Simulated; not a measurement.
# Settings and their price: LaSb (Fm-3m) (64 atoms)

The cell holds 64 atoms: 32 La and 32 Sb. Cell: a = 12.980 Å, b = 12.980 Å, c = 12.980 Å, α = 90.0°, β = 90.0°, γ = 90.0°. It derives from LaSb (Fm-3m), repeated 2×2×2. LaSb, space group Fm-3m, structure from the Crystallography Open Database, 2 x 2 x 2 conventional cells; every coordinate displaced by a Gaussian of 0.06 Å.

Geometry: as in the input.

Reference run: Kohn-Sham DFT, PBE, PAW (set soft_2), plane waves, cutoff 420 eV, Γ point, fermi-dirac smearing of 0.05 eV.

* r.m.s. force component: 0.3295 eV/Å
* pressure: 2.051 GPa
* gap (highest filled to lowest empty level): 0.3033 eV
* SCF cycles: 11
* time: 33 s on 8 threads of Arm Neoverse V2, shared host

Q: Estimate how much each variant changes the results, and its time and memory.
- support functions high
- cutoff 350 eV
- cutoff 600 eV
- own harder PAW set (600 eV)
- functional revPBE
- k-mesh 2×2×2
- dispersion D3(BJ)+ATM
- functional PBEsol
- scf.occupations.method = "tetrahedron" and scf.occupations.width removed

Each row is set against the plane-wave reference (Kohn-Sham DFT, PBE, PAW (set soft_2), plane waves; r.m.s. force component 0.330 eV/Å). Energies are set beside the reference only for runs with its functional, potentials and electron count. The program adds a Pulay correction for the finite basis to its stress, so pressure follows the cutoff otherwise than in a code without one. Times are for 8 threads of Arm Neoverse V2, shared host. The reference's time includes ELF and grids, which some other runs skip.

| run | Δ force, r.m.s. (meV/Å) | share of r.m.s. force (%) | Δ energy (meV/atom) | Δ pressure (GPa) | Δ gap (eV) | cycles | time | host memory (GiB) |
| --- | --- | --- | --- | --- | --- | --- | --- | --- |
| reference | - | - | - | - | - | 11 | 33 s | 3.4 |
| support functions high | 0.036 | 0.011 | -0.997 | 8.0e-4 | 0 | 16 | 7.4 min | 12 |
| cutoff 350 eV | 0.431 | 0.131 | 3.80 | -0.0061 | 4.0e-4 | 11 | 23 s | 2.7 |
| cutoff 600 eV | 0.03 | 0.0091 | -0.887 | 0.0013 | 0 | 11 | 47 s | 5.2 |
| own harder PAW set (600 eV) | 0.412 | 0.125 | - | 0.0283 | 0.0031 | 16 | 2 min | 5.9 |
| functional revPBE | 5.32 | 1.61 | - | 1.06 | -0.0098 | 10 | 27 s | 3.4 |
| k-mesh 2×2×2 | 81.3 | 24.7 | -106 | -0.308 | - | 9 | 5.1 min | 11 |
| dispersion D3(BJ)+ATM | 1.25 | 0.379 | - | -1.90 | 0 | 11 | 30 s | 3.4 |
| functional PBEsol | 18.5 | 5.62 | - | -2.44 | 0.0171 | 11 | 28 s | 3.4 |
| scf.occupations.method = "tetrahedron" and scf.occupations.width removed | 7.29 | 2.21 | 0.380 | -0.0152 | -0.0018 | 11 | 28 s | 3.4 |

Among the changes of functional, dispersion, potentials or spin set against this reference, functional PBEsol moves the forces most, by 19 meV/Å r.m.s. (5.6 %). Among numerical settings the force difference runs from 0.03 meV/Å (cutoff 600 eV) to 81 meV/Å (k-mesh 2×2×2). The tighter setting k-mesh 2×2×2 moves forces by 25 %, so the reference isn't converged in that respect. At 64 atoms the run with support functions high takes roughly 13 times the time of plane waves (whose run also made extra analyses, so the like-for-like ratio is larger), in 16 SCF cycles against 11. Differences between support functions and plane waves include what basis error the plane-wave run still has. 

[Hosts, paths, dates, database ids (printed as entryN), source tags and the programs' standing remarks are cut or masked in the printed files.]
